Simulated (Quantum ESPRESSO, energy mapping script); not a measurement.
# MnSe: J from the energies of magnetic orders, part 2 of 3

Wanted: the magnetic order of MnSe, its couplings and an estimate of its ordering temperature, by PBE+U (4 eV), QE, GBRV.

PBE with U = 4 eV on Mn d, ortho-atomic projectors; plane waves, U on orthogonalised atomic orbitals unless named otherwise, collinear spin, no spin–orbit coupling.

So far. Step 3 (Parallel start in cell A (4 atoms)): The run ends ferromagnetic.

**4. Order 2: compensated +−, cell A of 4 atoms**

Level of this step: PBE with U = 4 eV on Mn d, ortho-atomic projectors, GBRV potentials (Quantum ESPRESSO).

This order reverses 4 of the 4 neighbours at 2.56 Å, 0 of the 4 neighbours at 3.61 Å and 0 of the 4 neighbours at 5.11 Å, counted for an average magnetic atom.

pw.in

```
&control
  calculation = 'scf'
  prefix = 'pw'
  outdir = './tmp/'
  pseudo_dir = './pseudo/'
  verbosity = 'low'
/
&system
  ibrav = 0
  nat = 4
  ntyp = 3
  ecutwfc = 45
  ecutrho = 360
  nbnd = 33
  occupations = 'smearing'
  smearing = 'fd'
  degauss = 0.00367493
  nspin = 2
  starting_magnetization(1) = 0.3000
  starting_magnetization(2) = -0.3000
/
&electrons
  conv_thr = 1.0e-08
  electron_maxstep = 120
  mixing_beta = 0.3
  mixing_mode = 'plain'
/
ATOMIC_SPECIES
  Mn1 54.9380 Mn.upf
  Mn2 54.9380 Mn.upf
  Se 78.9710 Se.upf
CELL_PARAMETERS angstrom
  3.61328900 0.00000000 0.00000000
  0.00000000 3.61328900 0.00000000
  0.00000000 0.00000000 6.24635600
ATOMIC_POSITIONS crystal
  Mn1 0.00000000 0.00000000 0.00000000
  Mn2 0.50000000 0.50000000 0.00000000
  Se 0.50000000 0.00000000 0.75031700
  Se 0.00000000 0.50000000 0.24968300
K_POINTS automatic
  8 8 5 0 0 0
HUBBARD {ortho-atomic}
U Mn1-3d 4
U Mn2-3d 4
```

On the command line:

```console
> OMP_NUM_THREADS=1 mpirun -n 8 pw.x -nk 8 -in pw.in > pw.out
```

Log:

```text
[banner, memory and clock lines left out]
Program PWSCF v.7.5 starts
[...]
unit-cell volume          =     550.3370 (a.u.)^3
     number of atoms/cell      =            4
[...]
number of electrons       =        42.00
     number of Kohn-Sham states=           33
     kinetic-energy cutoff     =      45.0000  Ry
     charge density cutoff     =     360.0000  Ry
     scf convergence threshold =      1.0E-08
[...]
Exchange-correlation= SLA  PW   PBE  PBE
[...]
Hubbard projectors: ortho-atomic
     Hubbard parameters of DFT+U (Dudarev formulation) in eV:
[...]
atomic species   magnetization
[...]
8 Sym. Ops. (no inversion) found
[...]
number of k points=    45  Fermi-Dirac smearing, width (Ry)=  0.0037
[...]
Number of occupied Hubbard levels =   10.0000
     Atomic wfc used for Hubbard projectors are orthogonalized
[...]
iteration #  1     ecut=    45.00 Ry     beta= 0.30
[...]
Number of occupied Hubbard levels =   10.1774
     total energy              =    -509.22455639 Ry
     estimated scf accuracy    <       0.97435495 Ry
     total magnetization       =     0.00 Bohr mag/cell
     absolute magnetization    =     8.49 Bohr mag/cell
     iteration #  2     ecut=    45.00 Ry     beta= 0.30
[...]
total energy              =    -509.38269307 Ry
     estimated scf accuracy    <       0.24899544 Ry
     total magnetization       =    -0.00 Bohr mag/cell
     absolute magnetization    =     8.35 Bohr mag/cell
     iteration #  3     ecut=    45.00 Ry     beta= 0.30
[...]
total energy              =    -509.42395129 Ry
     estimated scf accuracy    <       0.03084440 Ry
     total magnetization       =    -0.00 Bohr mag/cell
     absolute magnetization    =     8.56 Bohr mag/cell
[...]
total energy              =    -509.43398760 Ry
[...]
iteration # 11     ecut=    45.00 Ry     beta= 0.30
[...]
total energy              =    -509.43398773 Ry
     estimated scf accuracy    <       0.00000004 Ry
     total magnetization       =     0.00 Bohr mag/cell
     absolute magnetization    =     8.58 Bohr mag/cell
     iteration # 12     ecut=    45.00 Ry     beta= 0.30
[...]
Magnetic moment per site  (integrated on atomic sphere of radius R)
     atom   1 (R=0.272)  charge= 13.0983  magn=  3.8397
     atom   2 (R=0.272)  charge= 13.0980  magn= -3.8396
     atom   3 (R=0.272)  charge=  3.5358  magn=  0.0000
[...]
SPIN  2
     eigenvalues:
[...]
eigenvectors (columns):
[...]
occupation matrix ns (before diag.):
[...]
------------------------ ATOM    2 ------------------------
     Tr[ns(  2)] (up, down, total) =   0.68393  4.81115  5.49508
     Atomic magnetic moment for atom   2 =  -4.12722
     SPIN  1
     eigenvalues:
[...]
eigenvectors (columns):
[...]
occupation matrix ns (before diag.):
[...]
SPIN  2
     eigenvalues:
[...]
eigenvectors (columns):
[...]
occupation matrix ns (before diag.):
[...]
0.000  0.000  0.000  0.975 -0.000
       0.000  0.000  0.000 -0.000  0.942
     Number of occupied Hubbard levels =   10.9902
 ------ SPIN UP ------------
          k = 0.0000 0.0000 0.0000 (  2817 PWs)   bands (ev):
   -73.0955 -68.5921 -41.8701 -41.8701 -41.8552 -37.4905 -37.4905 -37.3976
    -5.7045  -4.7446   1.9765   2.4146   2.8498   2.8498   3.3841   4.7389
     6.2933   6.2933   7.8876   8.4345   8.4345  10.2873  10.5052  11.3685
[...]
18.8559
          k = 0.0000 0.0000 0.1157 (  2821 PWs)   bands (ev):
[...]
18.2859
          k = 0.0000 0.0000 0.2314 (  2802 PWs)   bands (ev):
[...]
17.5625
[...]
k = 0.0000-0.5000 0.0000 (  2814 PWs)   bands (ev):
[...]
k = 0.0000-0.5000 0.1157 (  2808 PWs)   bands (ev):
[...]
k = 0.0000-0.5000 0.2314 (  2818 PWs)   bands (ev):
[...]
[... cut ...]
[...]
k = 0.3750 0.3750 0.1157 (  2807 PWs)   bands (ev):
[...]
k = 0.3750 0.3750 0.2314 (  2812 PWs)   bands (ev):
[...]
k = 0.3750-0.5000 0.1157 (  2804 PWs)   bands (ev):
[...]
k = 0.3750-0.5000 0.2314 (  2806 PWs)   bands (ev):
[...]
k =-0.5000-0.5000 0.0000 (  2804 PWs)   bands (ev):
[...]
k =-0.5000-0.5000 0.1157 (  2808 PWs)   bands (ev):
[...]
18.9469
          k =-0.5000-0.5000 0.2314 (  2820 PWs)   bands (ev):
[...]
4.9582   5.4018   5.7081   5.7180   5.7180   9.9696   9.9696  11.2115
    11.3016  12.0662  14.7601  14.7601  15.7983  15.8837  16.3945  16.3945
    17.1557
     the Fermi energy is     9.1040 ev
!    total energy              =    -509.43398778 Ry
     estimated scf accuracy    <          4.0E-09 Ry
     smearing contrib. (-TS)   =      -0.00000001 Ry
     internal energy E=F+TS    =    -509.43398777 Ry
     The total energy is F=E-TS. E is the sum of the following terms:
     one-electron contribution =    -447.42972051 Ry
     hartree contribution      =     237.10369306 Ry
     xc contribution           =    -113.33894475 Ry
     ewald contribution        =    -185.99392370 Ry
     Hubbard energy            =       0.22490813 Ry
     total magnetization       =    -0.00 Bohr mag/cell
     absolute magnetization    =     8.58 Bohr mag/cell
     convergence has been achieved in  12 iterations
```

It took 27 s on 8 MPI ranks of Arm Neoverse V2, shared host; peak memory 1.2 GiB; 3.6 min of CPU time.

Spin moment in the sphere by atom:

| atom | spin moment in the sphere (μB) |
| --- | --- |
| Mn1 | 3.84 |
| Mn2 | -3.84 |
| Se3 | 0.00 |
| Se4 | 0.00 |

The run ends antiferromagnetic, 758.95 meV a magnetic atom below the parallel order of its cell, a difference that unlike orbital or electronic states can set, not exchange alone.

**5. Order 3: parallel, cell B of 8 atoms**

A new cell needs its own zero of energy.

pw.in

```
&control
  calculation = 'scf'
  prefix = 'pw'
  outdir = './tmp/'
  pseudo_dir = './pseudo/'
  verbosity = 'low'
/
&system
  ibrav = 0
  nat = 8
  ntyp = 2
  ecutwfc = 45
  ecutrho = 360
  nbnd = 71
  occupations = 'smearing'
  smearing = 'fd'
  degauss = 0.00367493
  nspin = 2
  starting_magnetization(1) = 0.3000
/
&electrons
  conv_thr = 2.0e-08
  electron_maxstep = 120
  mixing_beta = 0.3
  mixing_mode = 'plain'
/
ATOMIC_SPECIES
  Mn 54.9380 Mn.upf
  Se 78.9710 Se.upf
CELL_PARAMETERS angstrom
  -3.61328900 0.00000000 0.00000000
  0.00000000 3.61328900 6.24635600
  0.00000000 3.61328900 -6.24635600
ATOMIC_POSITIONS crystal
  Mn 0.00000000 0.00000000 0.00000000
  Mn 0.00000000 0.50000000 0.50000000
  Mn 0.50000000 0.25000000 0.25000000
  Mn 0.50000000 0.75000000 0.75000000
  Se 0.50000000 0.37515850 0.62484150
  Se 0.50000000 0.87515850 0.12484150
  Se 0.00000000 0.37484150 0.12515850
  Se 0.00000000 0.87484150 0.62515850
K_POINTS automatic
  8 5 5 0 0 0
HUBBARD {ortho-atomic}
U Mn-3d 4
```

Log:

```text
[banner, memory and clock lines left out]
Program PWSCF v.7.5 starts
[...]
unit-cell volume          =    1100.6740 (a.u.)^3
     number of atoms/cell      =            8
[...]
number of electrons       =        84.00
     number of Kohn-Sham states=           71
     kinetic-energy cutoff     =      45.0000  Ry
     charge density cutoff     =     360.0000  Ry
[...]
The total energy is F=E-TS. E is the sum of the following terms:
     one-electron contribution =    -895.80434525 Ry
     hartree contribution      =     475.53011084 Ry
     xc contribution           =    -226.80473429 Ry
     ewald contribution        =    -371.98784740 Ry
     Hubbard energy            =       0.42241268 Ry
     total magnetization       =    17.32 Bohr mag/cell
     absolute magnetization    =    17.68 Bohr mag/cell
     convergence has been achieved in  18 iterations
[key lines of the parts left out:]
!    total energy              =   -1018.64703829 Ry
the Fermi energy is     8.8814 ev
```

The job ended after 3 min (8 MPI ranks; peak memory 2.5 GiB; 24 min of CPU time).

The run ends ferromagnetic. For each magnetic atom its energy differs from the parallel run of the first cell by -2.96 meV, an error that one common reference would have brought in.

**6. Run 4 (compensated +−+−; cell B, 8 atoms)**

This order reverses 2 of the 4 neighbours at 2.56 Å, 2 of the 4 neighbours at 3.61 Å and 4 of the 4 neighbours at 5.11 Å, counted for an average magnetic atom.

Changes to pw.in since step 5:

```diff
@@ -10,6 +10,6 @@
   nat = 8
-  ntyp = 2
+  ntyp = 3
   ecutwfc = 45
   ecutrho = 360
-  nbnd = 71
+  nbnd = 61
   occupations = 'smearing'
@@ -19,2 +19,3 @@
   starting_magnetization(1) = 0.3000
+  starting_magnetization(2) = -0.3000
 /
@@ -27,3 +28,4 @@
 ATOMIC_SPECIES
-  Mn 54.9380 Mn.upf
+  Mn1 54.9380 Mn.upf
+  Mn2 54.9380 Mn.upf
   Se 78.9710 Se.upf
@@ -34,6 +36,6 @@
 ATOMIC_POSITIONS crystal
-  Mn 0.00000000 0.00000000 0.00000000
-  Mn 0.00000000 0.50000000 0.50000000
-  Mn 0.50000000 0.25000000 0.25000000
-  Mn 0.50000000 0.75000000 0.75000000
+  Mn1 0.00000000 0.00000000 0.00000000
+  Mn2 0.00000000 0.50000000 0.50000000
+  Mn1 0.50000000 0.25000000 0.25000000
+  Mn2 0.50000000 0.75000000 0.75000000
   Se 0.50000000 0.37515850 0.62484150
@@ -45,2 +47,3 @@
 HUBBARD {ortho-atomic}
-U Mn-3d 4
+U Mn1-3d 4
+U Mn2-3d 4
```

Log:

```text
[banner, memory and clock lines left out]
Program PWSCF v.7.5 starts
[...]
unit-cell volume          =    1100.6740 (a.u.)^3
     number of atoms/cell      =            8
[...]
number of electrons       =        84.00
     number of Kohn-Sham states=           61
     kinetic-energy cutoff     =      45.0000  Ry
     charge density cutoff     =     360.0000  Ry
[...]
The total energy is F=E-TS. E is the sum of the following terms:
     one-electron contribution =    -894.59438263 Ry
     hartree contribution      =     474.17074599 Ry
     xc contribution           =    -226.78508008 Ry
     ewald contribution        =    -371.98784740 Ry
     Hubbard energy            =       0.41189663 Ry
     total magnetization       =     0.00 Bohr mag/cell
     absolute magnetization    =    17.75 Bohr mag/cell
     convergence has been achieved in  12 iterations
[key lines of the parts left out:]
!    total energy              =   -1018.78504808 Ry
the Fermi energy is     9.2628 ev
```

The job ended after 2.8 min (8 MPI ranks; peak memory 2.7 GiB; 22 min of CPU time).

The run ends antiferromagnetic, 473.26 meV a magnetic atom below the parallel order of its cell, a difference that unlike orbital or electronic states can set, not exchange alone (energies taken at zero occupation width, not the printed F).

**7. Run 5 (uncompensated +++−; cell B, 8 atoms)**

This order reverses 2 of the 4 neighbours at 2.56 Å, 1 of the 4 neighbours at 3.61 Å and 2 of the 4 neighbours at 5.11 Å, counted for an average magnetic atom.

Changes to pw.in since step 6:

```diff
@@ -13,3 +13,3 @@
   ecutrho = 360
-  nbnd = 61
+  nbnd = 66
   occupations = 'smearing'
@@ -37,3 +37,3 @@
   Mn1 0.00000000 0.00000000 0.00000000
-  Mn2 0.00000000 0.50000000 0.50000000
+  Mn1 0.00000000 0.50000000 0.50000000
   Mn1 0.50000000 0.25000000 0.25000000
```

Log:

```text
[banner, memory and clock lines left out]
Program PWSCF v.7.5 starts
[...]
unit-cell volume          =    1100.6740 (a.u.)^3
     number of atoms/cell      =            8
[...]
number of electrons       =        84.00
     number of Kohn-Sham states=           66
     kinetic-energy cutoff     =      45.0000  Ry
     charge density cutoff     =     360.0000  Ry
[...]
The total energy is F=E-TS. E is the sum of the following terms:
     one-electron contribution =    -894.50343778 Ry
     hartree contribution      =     474.13294670 Ry
     xc contribution           =    -226.80752773 Ry
     ewald contribution        =    -371.98784740 Ry
     Hubbard energy            =       0.40242408 Ry
     total magnetization       =     9.74 Bohr mag/cell
     absolute magnetization    =    17.99 Bohr mag/cell
     convergence has been achieved in  17 iterations
[key lines of the parts left out:]
!    total energy              =   -1018.76447085 Ry
the Fermi energy is     9.1131 ev
```

It took 2.6 min on 8 MPI ranks; peak memory 2.5 GiB.

The run ends ferrimagnetic, 402.17 meV a magnetic atom below the parallel order of its cell, a difference that unlike orbital or electronic states can set, not exchange alone (energies taken at zero occupation width, not the printed F).

**8. Order 6: parallel, cell C of 8 atoms**

A new cell needs its own zero of energy.

This run holds the same structure in another cell (a 3.613 → 5.110 Å, b 7.216 → 5.110 Å, α 119.9 → 110.7°, β 90.0 → 110.7°).

pw.in

```
&control
  calculation = 'scf'
  prefix = 'pw'
  outdir = './tmp/'
  pseudo_dir = './pseudo/'
  verbosity = 'low'
/
&system
  ibrav = 0
  nat = 8
  ntyp = 2
  ecutwfc = 45
  ecutrho = 360
  nbnd = 71
  occupations = 'smearing'
  smearing = 'fd'
  degauss = 0.00367493
  nspin = 2
  starting_magnetization(1) = 0.3000
/
&electrons
  conv_thr = 2.0e-08
  electron_maxstep = 120
  mixing_beta = 0.3
  mixing_mode = 'plain'
/
ATOMIC_SPECIES
  Mn 54.9380 Mn.upf
  Se 78.9710 Se.upf
CELL_PARAMETERS angstrom
  3.61328900 3.61328900 0.00000000
  3.61328900 -3.61328900 0.00000000
  -3.61328900 0.00000000 -6.24635600
ATOMIC_POSITIONS crystal
  Mn 0.00000000 0.00000000 0.00000000
  Mn 0.50000000 0.50000000 0.00000000
  Mn 0.50000000 0.00000000 0.00000000
  Mn 0.00000000 0.50000000 0.00000000
  Se 0.87484150 0.87484150 0.24968300
  Se 0.37484150 0.37484150 0.24968300
  Se 0.12515850 0.62515850 0.75031700
  Se 0.62515850 0.12515850 0.75031700
K_POINTS automatic
  6 6 6 0 0 0
HUBBARD {ortho-atomic}
U Mn-3d 4
```

Log:

```text
[banner, memory and clock lines left out]
Program PWSCF v.7.5 starts
[...]
unit-cell volume          =    1100.6740 (a.u.)^3
     number of atoms/cell      =            8
[...]
number of electrons       =        84.00
     number of Kohn-Sham states=           71
     kinetic-energy cutoff     =      45.0000  Ry
     charge density cutoff     =     360.0000  Ry
[...]
The total energy is F=E-TS. E is the sum of the following terms:
     one-electron contribution =    -895.80552497 Ry
     hartree contribution      =     475.54620966 Ry
     xc contribution           =    -226.81679013 Ry
     ewald contribution        =    -371.98784740 Ry
     Hubbard energy            =       0.41918994 Ry
     total magnetization       =    17.39 Bohr mag/cell
     absolute magnetization    =    17.73 Bohr mag/cell
     convergence has been achieved in  18 iterations
[key lines of the parts left out:]
!    total energy              =   -1018.64748270 Ry
the Fermi energy is     8.8616 ev
```

Run time: 2.1 min. Hardware: 8 MPI ranks; peak memory 2 GiB; 17 min of CPU time.

The run ends ferromagnetic. For each magnetic atom its energy differs from the parallel run of the first cell by -4.33 meV, an error that one common reference would have brought in.

(Part 2 of 3 ends here.)

[Logs and program files are shortened in this print: banners, set-up blocks, solver, clock and traceback lines can be left out without a mark of their own.]

[Logs are printed without paths, hosts, clocks, repeated set-up lines and the standing remarks that a program may print on its own settings, such as how far it seeks lower states.]

[Hosts, paths, dates, database ids (printed as entryN), source tags and the programs' standing remarks are cut or masked in the printed files.]

[Where a cell is said to come from a database of computed structures, the database is the Materials Project.]
